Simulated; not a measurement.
# ZnO (P6_3mc): Rh_Zn, q = 0

How does the lattice of ZnO (P6_3mc) respond to Rh_Zn at charge 0, and which states lie at the filling edge? The model is a cell of 72 host atoms with 1 Zn taken out and 1 Rh put in.

Calculated with an electronic-structure code; plane-wave PAW DFT, r2SCAN; relaxation and single points of a defect supercell.

### Step 1. The starting structure

The cell holds 72 atoms: 35 Zn, 36 O and 1 Rh. Cell: a = 9.705 Å, b = 9.705 Å, c = 10.424 Å, α = 90.0°, β = 90.0°, γ = 120.0°. It derives from ZnO (space group P6_3mc). Nearest the centre at fractional (0.444, 0.556, 0.500): Rh38 at 0.00 Å, O11 at 1.97 Å, O43 at 1.97 Å, O35 at 1.97 Å, O40 at 1.98 Å, Zn13 at 3.21 Å, Zn9 at 3.21 Å, Zn41 at 3.21 Å.

Screening for the image-charge correction: ε∞ = (5.30, 5.30, 5.34), ε0 = (10.11, 10.11, 10.97), computed on the host (DFPT, PBEsol, on the r2SCAN cell), and a cell off the functional's own equilibrium shifts the ionic part.

The cell's shortest repeat is 9.7 Å.

Spin is on, and the cell's moment is fixed at 3 μB.

### Step 2. Relaxing the atoms, r2SCAN

Each atom starts 0.05 Å or so off its site in a random direction: a symmetric start keeps its symmetry, and would miss off-centre moves and Jahn–Teller distortions. Forces are taken at one point at (¼, ¼, ¼). The moment is locked at 3 μB to get this spin state; other moments, where tried, are runs of their own.

File q0_M3.relax/input.yaml:

```yaml
crystal:
  lattice:
    - [9.70468608, 0.0, 0.0]
    - [-4.85234304, 8.40450468, 0.0]
    - [0.0, 0.0, 10.4244165]
  atoms:
    - { symbol: Zn, position: [0.22222222, 0.11111111, 0.25020876] }
    - { symbol: Zn, position: [0.11111111, 0.22222222, 0.00020876] }
    - { symbol: O, position: [0.22222222, 0.11111111, 0.43994624] }
    - { symbol: O, position: [0.11111111, 0.22222222, 0.18994624] }
    - { symbol: Zn, position: [0.22222222, 0.11111111, 0.75020876] }
    - { symbol: Zn, position: [0.11111111, 0.22222222, 0.50020876] }
    - { symbol: O, position: [0.22222222, 0.11111111, 0.93994624] }
    - { symbol: O, position: [0.11111111, 0.22222222, 0.68994624] }
    - { symbol: Zn, position: [0.22222222, 0.44444444, 0.25020876] }
    - { symbol: Zn, position: [0.11111111, 0.55555556, 0.00020876] }
    - { symbol: O, position: [0.22222222, 0.44444444, 0.43994624] }
    - { symbol: O, position: [0.11111111, 0.55555556, 0.18994624] }
    - { symbol: Zn, position: [0.22222222, 0.44444444, 0.75020876] }
    - { symbol: Zn, position: [0.11111111, 0.55555556, 0.50020876] }
    - { symbol: O, position: [0.22222222, 0.44444444, 0.93994624] }
    - { symbol: O, position: [0.11111111, 0.55555556, 0.68994624] }
    - { symbol: Zn, position: [0.22222222, 0.77777778, 0.25020876] }
    - { symbol: Zn, position: [0.11111111, 0.88888889, 0.00020876] }
    - { symbol: O, position: [0.22222222, 0.77777778, 0.43994624] }
    - { symbol: O, position: [0.11111111, 0.88888889, 0.18994624] }
    - { symbol: Zn, position: [0.22222222, 0.77777778, 0.75020876] }
    - { symbol: Zn, position: [0.11111111, 0.88888889, 0.50020876] }
    - { symbol: O, position: [0.22222222, 0.77777778, 0.93994624] }
    - { symbol: O, position: [0.11111111, 0.88888889, 0.68994624] }
    - { symbol: Zn, position: [0.55555556, 0.11111111, 0.25020876] }
    - { symbol: Zn, position: [0.44444444, 0.22222222, 0.00020876] }
    - { symbol: O, position: [0.55555556, 0.11111111, 0.43994624] }
    - { symbol: O, position: [0.44444444, 0.22222222, 0.18994624] }
    - { symbol: Zn, position: [0.55555556, 0.11111111, 0.75020876] }
    - { symbol: Zn, position: [0.44444444, 0.22222222, 0.50020876] }
    - { symbol: O, position: [0.55555556, 0.11111111, 0.93994624] }
    - { symbol: O, position: [0.44444444, 0.22222222, 0.68994624] }
    - { symbol: Zn, position: [0.55555556, 0.44444444, 0.25020876] }
    - { symbol: Zn, position: [0.44444444, 0.55555556, 0.00020876] }
    - { symbol: O, position: [0.55555556, 0.44444444, 0.43994624] }
    - { symbol: O, position: [0.44444444, 0.55555556, 0.18994624] }
    - { symbol: Zn, position: [0.55555556, 0.44444444, 0.75020876] }
    - { symbol: Rh, position: [0.44444444, 0.55555556, 0.50020876], spin: 3.0 }
    - { symbol: O, position: [0.55555556, 0.44444444, 0.93994624] }
    - { symbol: O, position: [0.44444444, 0.55555556, 0.68994624] }
    - { symbol: Zn, position: [0.55555556, 0.77777778, 0.25020876] }
    - { symbol: Zn, position: [0.44444444, 0.88888889, 0.00020876] }
    - { symbol: O, position: [0.55555556, 0.77777778, 0.43994624] }
    - { symbol: O, position: [0.44444444, 0.88888889, 0.18994624] }
    - { symbol: Zn, position: [0.55555556, 0.77777778, 0.75020876] }
    - { symbol: Zn, position: [0.44444444, 0.88888889, 0.50020876] }
    - { symbol: O, position: [0.55555556, 0.77777778, 0.93994624] }
    - { symbol: O, position: [0.44444444, 0.88888889, 0.68994624] }
    - { symbol: Zn, position: [0.88888889, 0.11111111, 0.25020876] }
    - { symbol: Zn, position: [0.77777778, 0.22222222, 0.00020876] }
    - { symbol: O, position: [0.88888889, 0.11111111, 0.43994624] }
    - { symbol: O, position: [0.77777778, 0.22222222, 0.18994624] }
    - { symbol: Zn, position: [0.88888889, 0.11111111, 0.75020876] }
    - { symbol: Zn, position: [0.77777778, 0.22222222, 0.50020876] }
    - { symbol: O, position: [0.88888889, 0.11111111, 0.93994624] }
    - { symbol: O, position: [0.77777778, 0.22222222, 0.68994624] }
    - { symbol: Zn, position: [0.88888889, 0.44444444, 0.25020876] }
    - { symbol: Zn, position: [0.77777778, 0.55555556, 0.00020876] }
    - { symbol: O, position: [0.88888889, 0.44444444, 0.43994624] }
    - { symbol: O, position: [0.77777778, 0.55555556, 0.18994624] }
    - { symbol: Zn, position: [0.88888889, 0.44444444, 0.75020876] }
    - { symbol: Zn, position: [0.77777778, 0.55555556, 0.50020876] }
    - { symbol: O, position: [0.88888889, 0.44444444, 0.93994624] }
    - { symbol: O, position: [0.77777778, 0.55555556, 0.68994624] }
    - { symbol: Zn, position: [0.88888889, 0.77777778, 0.25020876] }
    - { symbol: Zn, position: [0.77777778, 0.88888889, 0.00020876] }
    - { symbol: O, position: [0.88888889, 0.77777778, 0.43994624] }
    - { symbol: O, position: [0.77777778, 0.88888889, 0.18994624] }
    - { symbol: Zn, position: [0.88888889, 0.77777778, 0.75020876] }
    - { symbol: Zn, position: [0.77777778, 0.88888889, 0.50020876] }
    - { symbol: O, position: [0.88888889, 0.77777778, 0.93994624] }
    - { symbol: O, position: [0.77777778, 0.88888889, 0.68994624] }
  host:
    repeats: [3, 3, 2]
    atoms:
      - { symbol: Zn, position: [0.66666667, 0.33333333, 0.50041751] }
      - { symbol: Zn, position: [0.33333333, 0.66666667, 0.00041751] }
      - { symbol: O, position: [0.66666667, 0.33333333, 0.87989249] }
      - { symbol: O, position: [0.33333333, 0.66666667, 0.37989249] }
basis:
  ecutwfc: 500
  xc_grid: 2
hamiltonian:
  xc: r2scan
  pseudopotentials: { kind: paw, paw: { folder: soft_1 } }
kpoints:
  mp_grid: { grid: [1, 1, 1], shift: [0.25, 0.25, 0.25] }
magnetization:
  spin_polarized: true
  initial_magnetization: 3
  spin_locking: { lock_magnetization: hard }
scf:
  occupations: { method: fixed }
  max_iter: 100
output:
  forces: true
  charged_corrections:
    epsilon: [5.3, 5.3, 5.34]
    static_epsilon: [10.11, 10.11, 10.97]
    defect_position: [0.444444, 0.555556, 0.500209]
relax:
  f_tol: 0.02
  max_steps: 80
  random_displacement: { amplitude: 0.05, seed: 9506 }
checkpoint:
  write: "../q0_M3.relax.run"
  compress: false
  write_wavefunctions: true
  write_every: 100000
```

Run with:

```sh
$ dft run input.yaml --threads 32 --pin off --max-ram 56524MiB --backend cuda --events-out ev --progress --plain --runs-dir out --max-vram 78GiB
```

The log of the run:

```text
Warning: This run holds its total moment fixed (magnetization.spin_locking.lock_magnetization: hard) and mixes its density by anderson or broyden (scf.mixing.algorithm, typed or taken by auto). Slabs  [...]
Engine: dft, aarch64-unknown-linux-gnu
[...]
Pseudopotential: Zn, paw, valence charge 12, recommended cutoff 500 eV (meta_gga), soft_1/Zn.paw
Pseudopotential: O, paw, valence charge 6, recommended cutoff 500 eV (meta_gga), soft_1/O.paw
Pseudopotential: Rh, paw, valence charge 17, recommended cutoff 500 eV (meta_gga), soft_1/Rh.paw
Functional definition: r2SCAN
[...]
Crystal: 72 atoms, lattice volume = 850.248 Å³
Basis set: ecut = 500 eV, 21561 PW (Γ), exchange–correlation on 144×144×160 points (8 copies of the dense FFT grid, shifted against one another)
[...]
spin=Collinear: Resta preconditioning applied to the charge; magnetization (m = ρ↑ − ρ↓) channel mixes plain (no charge-response kernel on spin).
SCF iter   2: F=—  HF=-143305.891348 eV  |F-HF|=—  |Δ(HF+E_count)|=    2.77e1  Δρ=4.34e-2 (↑4.34e-2 ↓3.90e-2)  dr2=3.98e1  dr2_τ=2.20e0  dr2_m=1.59e0  M=3.000 μB ∫|m|=3.152 μB  β_m=1.20  ethr=3.10e-3  [...]
[...]
SCF 1 converged in 14 iterations: F = -143301.754080 eV  dr2 = 1.54e-6
[...]
relax step   1: F+E_penalty+E_count = -143301.75407972 eV  Δ(F+E_penalty+E_count) = +0.000e0 eV  max|allowed force component| = 4.031e0 eV/Å  Δτ_max = 0.0000 Å  (14 SCF iters, dr2 threshold 1.00e-5 eV [...]
[...]
SCF 2 converged in 7 iterations: F = -143303.173330 eV  dr2 = 3.84e-5
[...]
relax step   5: F+E_penalty+E_count = -143303.77350085 eV  Δ(F+E_penalty+E_count) = -9.951e-8 eV  max|allowed force component| = 1.249e-2 eV/Å  Δτ_max = 0.0000 Å  (3 SCF iters, accepted)
[...]
SCF 6 converged in 2 iterations: F = -143303.773501 eV  dr2 = 2.03e-8
[...]
SCF converged after 2 iterations
[...]
```

It took 8.5 s on 1 × NVIDIA GB200 with 32 threads of Arm Neoverse V2, shared host; peak memory 2.4 GiB.

The steps of the relaxation:

```
step  energy less that of the first step (eV)  largest force component (eV/Å)
   1                                   0.0000                          4.0311
   2                                  -1.4192                          1.5070
   3                                  -2.0169                          0.0863
   4                                  -2.0194                          0.0125
   5                                  -2.0194                          0.0125
```

The atoms that moved most (Å, from the sites as typed, ahead of the random displacement, the mean shift of all atoms taken out):

```csv
atom,dx,dy,dz,length
O40,0.002,-0.004,0.177,0.177
O43,-0.004,0.141,-0.062,0.154
O11,-0.120,-0.065,-0.059,0.149
O35,0.117,-0.068,-0.060,0.148
Zn33,0.017,-0.011,-0.045,0.050
Zn41,0.004,0.011,-0.045,0.046
Zn37,0.026,-0.017,0.033,0.045
Zn9,-0.009,-0.010,-0.043,0.045
```

The largest force component ends at 0.0125 eV/Å, within the tolerance of 0.02 eV/Å. The energy fell by 2.02 eV, counted from the randomly displaced start.

Neighbours of Rh38 at the end:

```
atom  distance (Å)
 O35         2.123
 O11         2.124
 O43         2.124
 O40         2.145
Zn45         3.235
Zn13         3.241
 O36         3.243
Zn37         3.244
Zn62         3.252
Zn70         3.254
Zn30         3.255
Zn46         3.255
Zn41         3.256
Zn14         3.257
 Zn6         3.257
 Zn9         3.258
```

### Step 3. Single point on the relaxed structure

The relaxed structure is kept and the sampling changed to a 2×2×2 shifted mesh. This run also reports how far each state near the gap is spread, and the spin density at the nuclei.

The sampling is now a 2×2×2 shifted mesh.

File q0_M3.point/input.yaml:

```yaml
crystal:
  checkpoint: "../q0_M3.relax.run"
  host: checkpoint
basis:
  ecutwfc: 500
  xc_grid: 2
hamiltonian:
  xc: r2scan
  pseudopotentials: { kind: paw, paw: { folder: soft_1 } }
kpoints:
  mp_grid: { grid: [2, 2, 2], shift: [0.5, 0.5, 0.5] }
magnetization:
  spin_polarized: true
  initial_magnetization: 3
  spin_locking: { lock_magnetization: hard }
scf:
  occupations: { method: fermi_dirac, width: 0.01 }
  max_iter: 100
output:
  forces: true
  eigenvalues: true
  charged_corrections:
    epsilon: [5.3, 5.3, 5.34]
    static_epsilon: [10.11, 10.11, 10.97]
    defect_position: [0.444444, 0.555556, 0.500209]
  eigenstates: { localisation: true }
  populations: true
  efg: {}
checkpoint:
  read: "../q0_M3.relax.run"
  write: "../q0_M3.point.run"
  compress: false
  write_wavefunctions: false
  write_every: 100000
```

The log of the run:

```text
[...]
crystal.checkpoint: the structure is that of <dir>, a `relax` run, at its step 5: its result, under r2scan at a charge of 0 e; 72 atoms read, 1 with a starting moment; crystal.structure_sha256 for thi [...]
Rh: output.efg is read without spin–orbit coupling, which moves field gradients at and beside such atoms by some per cent and up to a factor of two; PAW files take it under magnetization.noncollinear  [...]
[...]
Crystal: 72 atoms, lattice volume = 850.248 Å³
Basis set: ecut = 500 eV, 21561 PW (Γ), exchange–correlation on 144×144×160 points (8 copies of the dense FFT grid, shifted against one another)
Bands: 400, of which v1, the nominal top of the filled ones, is band 327 counted from 1 (326 counted from 0)
[...]
k-points: 4 of 8 (time reversal used)
[...]
SCF 1 converged in 9 iterations: F = -143303.259335 eV  dr2 = 5.45e-8
[...]
SCF converged after 9 iterations
[...]
--- Löwdin populations: 72 sites ---
[...]
spilling = 0.009065 (of n_electrons = 653.000000)
[...]
```

It took 9.5 s on 1 × NVIDIA GB200 with 32 threads; peak memory 2.8 GiB; 2.1 min of CPU time.

Under r2SCAN at a 2×2×2 shifted mesh the largest force component on this structure is 0.02 eV/Å.

From eigenstates.tsv, first k-point; energies on the run's zero. The participation number counts the atoms that a state is spread over, of 72; bands count from 0.

| spin | band | energy (eV) | occupation | participation | largest share on | share |
| --- | --- | --- | --- | --- | --- | --- |
| down | 319 | 6.664 | 1.00 | 57.9 | O12 | 0.03 |
| down | 320 | 6.679 | 1.00 | 54.0 | O39 | 0.04 |
| down | 321 | 6.801 | 1.00 | 60.5 | O51 | 0.03 |
| down | 322 | 6.867 | 1.00 | 59.5 | O71 | 0.03 |
| down | 323 | 7.841 | 1.00 | 2.0 | Rh38 | 0.70 |
| down | 324 | 7.872 | 1.00 | 2.1 | Rh38 | 0.68 |
| down | 325 | 9.647 | 0.00 | 10.6 | Rh38 | 0.29 |
| down | 326 | 9.815 | 0.00 | 2.7 | Rh38 | 0.60 |
| down | 327 | 9.843 | 0.00 | 2.6 | Rh38 | 0.61 |
| down | 328 | 9.908 | 0.00 | 3.1 | Rh38 | 0.56 |
| down | 329 | 10.624 | 0.00 | 60.3 | O32 | 0.02 |
| up | 322 | 6.835 | 1.00 | 55.0 | O71 | 0.03 |
| up | 323 | 7.120 | 1.00 | 3.0 | Rh38 | 0.56 |
| up | 324 | 7.177 | 1.00 | 3.4 | Rh38 | 0.53 |
| up | 325 | 7.500 | 1.00 | 3.8 | Rh38 | 0.48 |
| up | 326 | 7.554 | 1.00 | 3.7 | Rh38 | 0.47 |
| up | 327 | 7.612 | 1.00 | 4.2 | Rh38 | 0.44 |
| up | 328 | 9.707 | 0.00 | 71.0 | Rh38 | 0.02 |
| up | 329 | 10.568 | 0.00 | 58.3 | Rh38 | 0.03 |
| up | 330 | 10.608 | 0.00 | 59.5 | Zn29 | 0.03 |
| up | 331 | 10.877 | 0.00 | 70.1 | O36 | 0.02 |
| up | 332 | 11.492 | 0.00 | 56.6 | O36 | 0.03 |

Under r2SCAN at the first k-point of a 2×2×2 shifted mesh, the highest filled state is spin down, spread over 2 of 72 atoms, and the lowest empty one, 1.78 eV above it, is spin down, spread over 11 of 72 atoms.

The largest moments in the atoms' spheres: Rh38 1.82, O43 0.14, O11 0.14, O35 0.14, O40 0.12, O51 0.01 μB.

Contact couplings A = (2/3) μ0 ge μB gN μN ρs / (2S h), for each element's most abundant magnetic isotope:

| atom | isotope | distance from the centre (Å) | contact spin density (e/Å³) | A (MHz) |
| --- | --- | --- | --- | --- |
| Rh38 | 103Rh | 0.01 | -9.49 | 66.3 |
| O35 | 17O | 2.12 | 0.761 | -22.8 |
| O11 | 17O | 2.11 | 0.759 | -22.7 |
| O43 | 17O | 2.12 | 0.755 | -22.6 |
| O40 | 17O | 2.15 | 0.733 | -21.9 |
| O27 | 17O | 4.98 | 0.0871 | -2.6 |
| O59 | 17O | 4.98 | 0.0868 | -2.6 |
| O51 | 17O | 4.98 | 0.0838 | -2.5 |
| O36 | 17O | 3.23 | 0.0522 | -1.6 |
| O39 | 17O | 4.98 | 0.0415 | -1.2 |

From the caveats of place-levels on the r2SCAN run of this state at a 2×2×2 shifted mesh, each cut to its opening words:

- charge 0 (3 μB): its displacements don't fall off away from the defect: farther atoms stand 0.011 Å off the host's places
- charge 0 (3 μB): flagged: stability check not made

### Step 4. Results

| Property | Result |
| --- | --- |
| charge | 0 |
| total moment | 3.00 μB, locked in the input |
| energy gained in the first finished relaxation of this state as set up | 2.02 eV, from the randomly displaced start |
| largest displacement from the ideal sites | 0.18 Å |
| neighbours of Rh38 | O 2.12, O 2.12, O 2.12, O 2.14, Zn 3.23, Zn 3.24, O 3.24, Zn 3.24, Zn 3.25, Zn 3.25, Zn 3.25, Zn 3.26, Zn 3.26, Zn 3.26 Å |
| move of Rh38 off its site | 0.01 Å |
| highest filled state at the first k-point | spin down, spread over 2 of 72 atoms |
| lowest empty state at the first k-point | 1.78 eV above it, spin down, spread over 11 of 72 atoms |
| largest moment in an atom's sphere | 1.82 μB on Rh38 |
| largest contact hyperfine coupling | 66 MHz (103Rh, Rh38) |

What this shows: At charge 0 the cell relaxes by 2.02 eV from its start (a figure that depends in part on that start) in its first finished relaxation; after the last one (r2SCAN) atoms stand up to 0.18 Å from the ideal sites; at the first k-point the highest filled state is spread over 2 of 72 atoms and the lowest empty one lies 1.78 eV above it. place-levels (r2SCAN) holds charge 0 at 3 μB (lowest) and 1 μB (0.59 eV over the lowest), and puts (+1/0) at 0.50 eV and (0/−1) at 1.73 eV (with band filling) above the valence top, with a gap of 1.23 eV. The energy fell by 2.019 eV from the randomly displaced start; against the sites as typed, O40 ends farthest off, by 0.18 Å, once the mean shift is taken out. Limits: r2SCAN makes the gap too small and tends to spread out bound carriers; spin–orbit coupling, which can matter with heavy atoms, is left out.

[Logs are printed without paths, hosts, clocks, repeated set-up lines and the standing remarks that a program may print on its own settings, such as how far it seeks lower states.]

[Hosts, paths, dates, database ids (printed as entryN), source tags and the programs' standing remarks are cut or masked in the printed files.]

[A defect's name tells the site on which it was built; relaxed atoms can leave that site.]

[For some hosts the program warned that the k-mesh of the response run may be too coarse for force constants and the static dielectric constant; such warnings are not shown here.]
